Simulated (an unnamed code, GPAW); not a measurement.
## Accuracy in the optics of BaSrP (model structure)

Aim: to see which settings the spectrum of BaSrP (model structure) depends on. The cell was made here by substitution or stacking, whether or not such a phase is known. The cell is first relaxed with the unnamed code.

Main program and level: GPAW 26.7.0; DFT, PBE, plane-wave PAW (GPAW data sets), scalar-relativistic, RPA, optical limit.

This is a report of a sequence of runs, with most program output left out.

### 1. Starting point

The cell holds 3 atoms: 1 Ba, 1 Sr and 1 P. Cell: a = 4.205 Å, b = 4.205 Å, c = 29.948 Å, α = 90.0°, β = 90.0°, γ = 60.0°. All N replaced by P in a single layer of BaSrN. Vacuum lies along c. The height across the vacuum is the one that the program set for its solve, not the one typed.

### 2. Relaxation

Spectra hang on bond lengths, so the cell is first brought to its minimum.

This step: DFT, PBE, plane-wave PAW, default files, scalar-relativistic, relaxation (unnamed code).

The input, input.yaml:

```yaml
crystal:
  lattice:
    - [4.204934142, 0.0, 0.0]
    - [2.102467071, 3.6415797882, 0.0]
    - [0.0, 0.0, 18.87980289]
  atoms:
    - { symbol: Ba, position: [0.6666666667, 0.6666666667, 0.41859594] }
    - { symbol: Sr, position: [0.3333333333, 0.3333333333, 0.58140406] }
    - { symbol: P, position: [0.0, 0.0, 0.50451926] }
  periodic: [true, true, false]
kpoints:
  mp_grid: { grid: [6, 6, 1] }
scf:
  occupations: { method: fermi_dirac, width: 0.05 }
hamiltonian:
  xc: pbe
output:
  forces: true
  stress: true
  write_density: true
  write_potential: true
  elf: true
  volumetric_format: npy
relax:
  f_tol: 0.02
  max_steps: 50
  cell: {}
```

Run with:

```sh
> dft run input.yaml --threads 1 --pin off --max-ram 4096MiB --backend cpu --events-out ev --progress --plain --runs-dir out
```

Run time: 52 s. Hardware: 1 thread of Arm Neoverse V1, shared host; peak memory 0.57 GiB.

With the open boundary the program solves in a cell lengthened to 29.9 Å along the normal; volumes below are of that cell.

Step by step:

| step | energy less that of the first step (eV) | largest force component (eV/Å) | volume (Å³) |
| --- | --- | --- | --- |
| 1 | 0.0000 | 1.6101 | 458.58 |
| 2 | -0.3567 | 0.0517 | 468.77 |
| 3 | -0.4712 | 0.0183 | 496.86 |
| 4 | -0.5202 | 0.0150 | 529.86 |
| 5 | -0.5208 | 0.0098 | 533.52 |
| 6* | -0.5226 | 0.0101 | 533.52 |

Relaxation steps marked * repeat the geometry before them on a plane-wave basis chosen anew for their cell, so energy and pressure can jump there.

The run keeps the 6 symmetry operations that it works with, so distortions that break them were not tested.

| cell as run | before | after | change |
| --- | --- | --- | --- |
| a (Å) | 4.205 | 4.536 | +7.9 % |
| b (Å) | 4.205 | 4.536 | +7.9 % |

The atoms that moved most (Å, along periodic axes as changes of fractional coordinates times the final cell, across vacuum about the mean position):

```
atom     dx     dy      dz  length
 Ba1  0.000  0.000  -0.104   0.104
 Sr2  0.000  0.000   0.082   0.082
  P3  0.000  0.000   0.021   0.021
```

Final coordinates:

```cif
data_structure
_symmetry_space_group_name_H-M 'P 1'
_symmetry_Int_Tables_number 1
_cell_length_a 4.5356
_cell_length_b 4.5356
_cell_length_c 29.9476
_cell_angle_alpha 90.000
_cell_angle_beta 90.000
_cell_angle_gamma 60.000
_cell_volume 533.52
loop_
_atom_site_label
_atom_site_type_symbol
_atom_site_fract_x
_atom_site_fract_y
_atom_site_fract_z
_atom_site_occupancy
Ba1 Ba 0.66667 0.66667 0.26043 1
Sr2 Sr 0.33333 0.33333 0.36929 1
P3 P 0.00000 0.00000 0.31878 1
```

The relaxation ends with a largest force component of 0.010 eV/Å.

### 3. Ground state

First the ground state: is it a metal or has it a gap?

This step: DFT, PBE, plane-wave PAW (GPAW data sets), scalar-relativistic, ground state (GPAW 26.7.0).

The cell differs from the one that the last finished run ended in (c 29.948 → 18.880 Å).

The input, gs.py:

```python
from ase import Atoms
from ase.dft.bandgap import bandgap
from gpaw import GPAW, PW, FermiDirac

atoms = Atoms(['Ba', 'Sr', 'P'],
              cell=[[4.535560795386, 0.000000000000, 0.000000000000],
                    [2.267780397693, 3.927910869213, 0.000000000000],
                    [0.000000000000, 0.000000000000, 18.879802890000]],
              scaled_positions=[[0.666666666667, 0.666666666667, 0.413663960000],
                                [0.333333333333, 0.333333333333, 0.586336040000],
                                [1.000000000000, 0.000000000000, 0.506220586200]],
              pbc=[True, True, False])
atoms.calc = GPAW(mode=PW(450), xc='PBE', kpts={'size': (6, 6, 1), 'gamma': True},
                  occupations=FermiDirac(0.05), maxiter=150, txt='gs.txt')
print('energy (eV)', atoms.get_potential_energy())
print('Fermi level (eV)', atoms.calc.get_fermi_level())
print('valence electrons', atoms.calc.get_number_of_electrons())
print('gap (eV)', bandgap(atoms.calc, output=None)[0])
print('direct gap (eV)', bandgap(atoms.calc, direct=True, output=None)[0])
atoms.calc.write('gs.gpw')
```

Run with:

```sh
> OMP_NUM_THREADS=1 python gs.py
```

Numbers from this step:

```
energy       : -10.86 eV
Fermi energy : 0.3522 eV
electrons    : 25
```

There are states at the Fermi level within the smearing, so the occupations stay smeared and the carriers get a Drude term.

### 4. Bands for the response

At the fixed density, many empty bands are solved on the mesh of the response, since the spectrum sums over them.

This step: DFT, PBE, plane-wave PAW (GPAW data sets), scalar-relativistic, bands at fixed density (GPAW 26.7.0).

The input, nscf.py:

```python
from ase.dft.bandgap import bandgap
from gpaw import GPAW, FermiDirac

calc = GPAW('gs.gpw').fixed_density(kpts={'size': (20, 20, 1), 'gamma': True}, nbands=67, convergence={'bands': 61},
                                    occupations=FermiDirac(0.05), txt='nscf.txt')
print('gap (eV)', bandgap(calc, output=None)[0])
print('direct gap (eV)', bandgap(calc, direct=True, output=None)[0])
print('top band over the Fermi level (eV)', min(calc.get_eigenvalues(kpt=k)[60] for k in range(len(calc.get_ibz_k_points()))) - calc.get_fermi_level())
calc.write('full.gpw', mode='all')
```

Run with:

```sh
> OMP_NUM_THREADS=1 python nscf.py
```

### 5. Dielectric function, RPA

Local fields let the induced charge screen the field inside the cell, which as a rule lowers ε, most along directions where the density is uneven.

This step: DFT, PBE, plane-wave PAW (GPAW data sets), scalar-relativistic, RPA, optical limit (GPAW 26.7.0).

The input, df.py:

```python
from gpaw.response.df import DielectricFunction

df = DielectricFunction('full.gpw', frequencies={'type': 'nonlinear', 'domega0': 0.03, 'omega2': 8},
                        ecut=80,
                        eta=0.05,
                        nbands=61,
                        truncation='2D',
                        rate=0.2,
                        txt='df.txt')
for direction in ['x', 'z']:
    df.get_polarizability(xc='RPA', direction=direction, filename=f'df_{direction}.csv')
```

Run with:

```sh
> OMP_NUM_THREADS=1 python df.py
```

The absorbance of the free sheet, E ∥ x has structure finer than the step of the table below, so its rows give means over 0.5 eV, whole bins alone (the curve runs from 0.619 to 13.1 eV). Peaks (eV: height): 2.55: 7.50, 3.55: 8.28, 3.98: 7.56, 4.84: 6.33, 5.97: 6.95, 6.71: 9.36.

Sum at mesh points, not converged in k. Table of absorbance of the free sheet, E ∥ x by photon energy; means over each step:

| photon energy (eV) | absorbance of the free sheet, E ∥ x (%) |
| --- | --- |
| 1.0 | 1.31 |
| 1.5 | 0.931 |
| 2.0 | 2.74 |
| 2.5 | 6.00 |
| 3.0 | 4.97 |
| 3.5 | 6.86 |
| 4.0 | 6.08 |
| 4.5 | 5.18 |
| 5.0 | 5.26 |
| 5.5 | 4.80 |
| 6.0 | 6.46 |
| 6.5 | 8.00 |
| 7.0 | 7.18 |
| 7.5 | 5.24 |
| 8.0 | 3.57 |
| 8.5 | 2.66 |
| 9.0 | 2.59 |
| 9.5 | 2.54 |
| 10.0 | 2.48 |
| 10.5 | 2.08 |
| 11.0 | 2.17 |
| 11.5 | 1.85 |
| 12.0 | 1.43 |
| 12.5 | 1.47 |

### 6. Broadening, 0.02 eV

Only the lines' width or shape changes, not the transitions.

Changes to df.py since step 5:

```diff
@@ -4,3 +4,3 @@
                         ecut=80,
-                        eta=0.05,
+                        eta=0.02,
                         nbands=61,
@@ -9,3 +9,3 @@
                         txt='df.txt')
-for direction in ['x', 'z']:
+for direction in ['x']:
     df.get_polarizability(xc='RPA', direction=direction, filename=f'df_{direction}.csv')
```

Run with:

```sh
> OMP_NUM_THREADS=1 python df.py
```

The absorbance of the free sheet has structure finer than the step of the table below, so its rows give means over 0.25 eV, whole bins alone (the curve runs from 0.619 to 13.1 eV). Peaks (eV: height): base run 2.547: 7.50, 3.552: 8.28, 3.980: 7.56, 4.840: 6.33, 5.969: 6.95, 6.710: 9.36; broadening, 0.02 eV 2.547: 8.89, 3.552: 9.26, 3.980: 8.93, 5.969: 7.64, 6.177: 7.59, 6.548: 10.2, 6.710: 10.1.

The runs together. The absorbance of the free sheet by photon energy; means over each step:

```csv
photon energy (eV),base run (%),"broadening, 0.02 eV (%)"
0.75,2.52,2.41
1.00,1.19,1.03
1.25,0.771,0.658
1.50,0.908,0.825
1.75,1.51,1.46
2.00,2.44,2.30
2.25,4.62,4.79
2.50,6.49,6.89
2.75,5.67,5.63
3.00,5.27,5.36
3.25,4.76,4.39
3.50,7.77,8.32
3.75,6.39,6.25
4.00,6.59,6.82
4.25,4.83,4.65
4.50,5.00,4.86
4.75,6.06,6.28
5.00,5.07,4.96
5.25,4.38,4.26
5.50,4.70,4.62
5.75,5.92,5.96
6.00,6.58,6.64
6.25,6.27,6.12
6.50,8.41,8.73
6.75,8.89,9.20
7.00,7.05,7.03
7.25,5.97,5.90
7.50,5.57,5.72
7.75,3.74,3.53
8.00,3.65,3.63
8.25,3.05,2.97
8.50,2.60,2.50
8.75,2.71,2.69
9.00,2.65,2.65
9.25,2.36,2.28
9.50,2.52,2.49
9.75,2.65,2.66
10.00,2.49,2.49
10.25,2.29,2.28
10.50,1.99,1.92
10.75,2.23,2.24
11.00,2.19,2.19
11.25,1.96,1.93
11.50,1.87,1.86
11.75,1.64,1.62
12.00,1.38,1.32
12.25,1.39,1.34
12.50,1.49,1.47
12.75,1.52,1.49
```

### 7. Local-field cutoff, 20 eV

The size of the dielectric matrix is changed.

The input, df.py:

```python
from gpaw.response.df import DielectricFunction

df = DielectricFunction('full.gpw', frequencies={'type': 'nonlinear', 'domega0': 0.03, 'omega2': 8},
                        ecut=20,
                        eta=0.05,
                        nbands=61,
                        truncation='2D',
                        rate=0.2,
                        txt='df.txt')
for direction in ['z']:
    df.get_polarizability(xc='RPA', direction=direction, filename=f'df_{direction}.csv')
```

Run with:

```sh
> OMP_NUM_THREADS=1 python df.py
```

The local-field cutoff is low, so local fields may not be converged.

The Im polarisability per area has structure finer than the step of the table below, so its rows give means over 0.5 eV, whole bins alone (the curve runs from 0.619 to 13.1 eV). Peaks (eV: height): base run 1.59: 0.506, 2.24: 0.772, 2.62: 0.754, 2.94: 0.791, 3.64: 1.04, 4.16: 0.489, 10.59: 0.428; local-field cutoff, 20 eV 1.59: 0.514, 2.24: 0.773, 2.62: 0.748, 2.94: 0.794, 3.64: 1.05, 4.16: 0.478, 10.52: 0.380.

The runs together. Im polarisability per area against photon energy; means over each step:

| photon energy (eV) | base run (Å) | local-field cutoff, 20 eV (Å) |
| --- | --- | --- |
| 1.0 | 0.0919 | 0.0871 |
| 1.5 | 0.249 | 0.251 |
| 2.0 | 0.398 | 0.390 |
| 2.5 | 0.589 | 0.586 |
| 3.0 | 0.578 | 0.579 |
| 3.5 | 0.710 | 0.704 |
| 4.0 | 0.441 | 0.434 |
| 4.5 | 0.270 | 0.259 |
| 5.0 | 0.302 | 0.291 |
| 5.5 | 0.187 | 0.176 |
| 6.0 | 0.204 | 0.192 |
| 6.5 | 0.309 | 0.300 |
| 7.0 | 0.164 | 0.170 |
| 7.5 | 0.162 | 0.187 |
| 8.0 | 0.301 | 0.306 |
| 8.5 | 0.302 | 0.276 |
| 9.0 | 0.302 | 0.275 |
| 9.5 | 0.310 | 0.262 |
| 10.0 | 0.318 | 0.297 |
| 10.5 | 0.373 | 0.340 |
| 11.0 | 0.297 | 0.268 |
| 11.5 | 0.333 | 0.301 |
| 12.0 | 0.355 | 0.320 |
| 12.5 | 0.319 | 0.281 |

### 8. One more variant

In this try the input is made faulty on purpose, to show what that does.

The input, df.py:

```python
from gpaw.response.df import DielectricFunction

df = DielectricFunction('full.gpw', frequencies={'type': 'nonlinear', 'domega0': 0.03, 'omega2': 8},
                        ecut=80,
                        eta=0.05,
                        nbands=61,
                        truncation='2D',
                        rate=0.2,
                        intraband=False,
                        txt='df.txt')
for direction in ['x']:
    df.get_polarizability(xc='RPA', direction=direction, filename=f'df_{direction}.csv')
```

Run with:

```sh
> OMP_NUM_THREADS=1 python df.py
```

The run finished. A setting was moved off its sound value on purpose, so it serves as a test and not as the result.

The fault put into the input: the carriers' term left out of a metal.

The base run's input doesn't have this fault.

The absorbance of the free sheet has structure finer than the step of the table below, so its rows give means over 0.5 eV, whole bins alone (the curve runs from 0.619 to 13.1 eV). Peaks (eV: height): sound run 2.55: 7.50, 3.55: 8.28, 3.98: 7.56, 4.84: 6.33, 5.97: 6.95, 6.71: 9.36; this run 2.55: 7.40, 3.55: 8.24, 3.98: 7.52, 4.84: 6.30, 5.97: 6.94, 6.71: 9.35.

The runs together. The absorbance of the free sheet by photon energy; means over each step:

| photon energy (eV) | sound run (%) | this run (%) |
| --- | --- | --- |
| 1.0 | 1.31 | 0.644 |
| 1.5 | 0.931 | 0.628 |
| 2.0 | 2.74 | 2.58 |
| 2.5 | 6.00 | 5.90 |
| 3.0 | 4.97 | 4.90 |
| 3.5 | 6.86 | 6.81 |
| 4.0 | 6.08 | 6.04 |
| 4.5 | 5.18 | 5.15 |
| 5.0 | 5.26 | 5.24 |
| 5.5 | 4.80 | 4.78 |
| 6.0 | 6.46 | 6.45 |
| 6.5 | 8.00 | 7.98 |
| 7.0 | 7.18 | 7.17 |
| 7.5 | 5.24 | 5.23 |
| 8.0 | 3.57 | 3.56 |
| 8.5 | 2.66 | 2.65 |
| 9.0 | 2.59 | 2.58 |
| 9.5 | 2.54 | 2.53 |
| 10.0 | 2.48 | 2.48 |
| 10.5 | 2.08 | 2.08 |
| 11.0 | 2.17 | 2.16 |
| 11.5 | 1.85 | 1.85 |
| 12.0 | 1.43 | 1.42 |
| 12.5 | 1.47 | 1.47 |

### 9. Carrier damping, 0.4 eV

The carriers' scattering rate is a typed number in the Drude term.

Changes to df.py since step 8:

```diff
@@ -7,4 +7,3 @@
                         truncation='2D',
-                        rate=0.2,
-                        intraband=False,
+                        rate=0.4,
                         txt='df.txt')
```

Run with:

```sh
> OMP_NUM_THREADS=1 python df.py
```

The runs together. Table of absorbance of the free sheet by photon energy; read off at these points:

```
photon energy (eV)  base run (%)  carrier damping, 0.4 eV (%)
              1.00          1.11                            -
              1.50          1.01                         1.25
              2.00          2.28                         2.43
              2.50          6.98                         7.07
              3.00          5.66                         5.73
              3.50          8.17                         8.21
              4.00          7.29                         7.33
              4.50          5.17                         5.20
              5.00          5.01                         5.03
              5.50          4.59                         4.61
              6.00          6.63                         6.65
              6.50          8.71                         8.72
              6.71          9.36                         9.37
              7.00          7.18                         7.19
              7.50          5.65                         5.66
              8.00          3.58                         3.59
              8.50          2.59                         2.60
              9.00          2.78                         2.79
              9.50          2.52                         2.53
             10.00          2.52                         2.53
             10.50          1.93                         1.93
             11.00          2.19                         2.20
             11.50          1.84                         1.85
             12.00          1.38                         1.38
             12.50          1.50                         1.50
             13.00          1.66                         1.66
```

### 10. Summary of results

The carriers' damping of 0.2 eV is typed, not computed; it shapes the response at the lowest energies. Spin-orbit coupling is left out although heavy atoms are present. The curves end at 13 eV, about where the summed bands run out. GPAW gives the polarisability directly, with the Coulomb interaction cut off across the sheet. GPAW's carrier term has the form −ωp²/(ω + i·rate)², which damps like twice the rate and fails at low energy, so the curves leave the lowest energies out. In the base run the sum runs over mesh points 0.08 Å⁻¹ apart with no interpolation, so peaks are partly noise of the mesh, and the Drude plasma energy, a sum over the Fermi surface, isn't converged.

[Machine, clock and banner lines and Python warnings are left out of the logs.]

[Logs are printed without paths, hosts, clocks, repeated set-up lines and the standing remarks that a program may print on its own settings, such as how far it seeks lower states.]

[Hosts, paths, dates, database ids (printed as entryN), source tags and the programs' standing remarks are cut or masked in the printed files.]
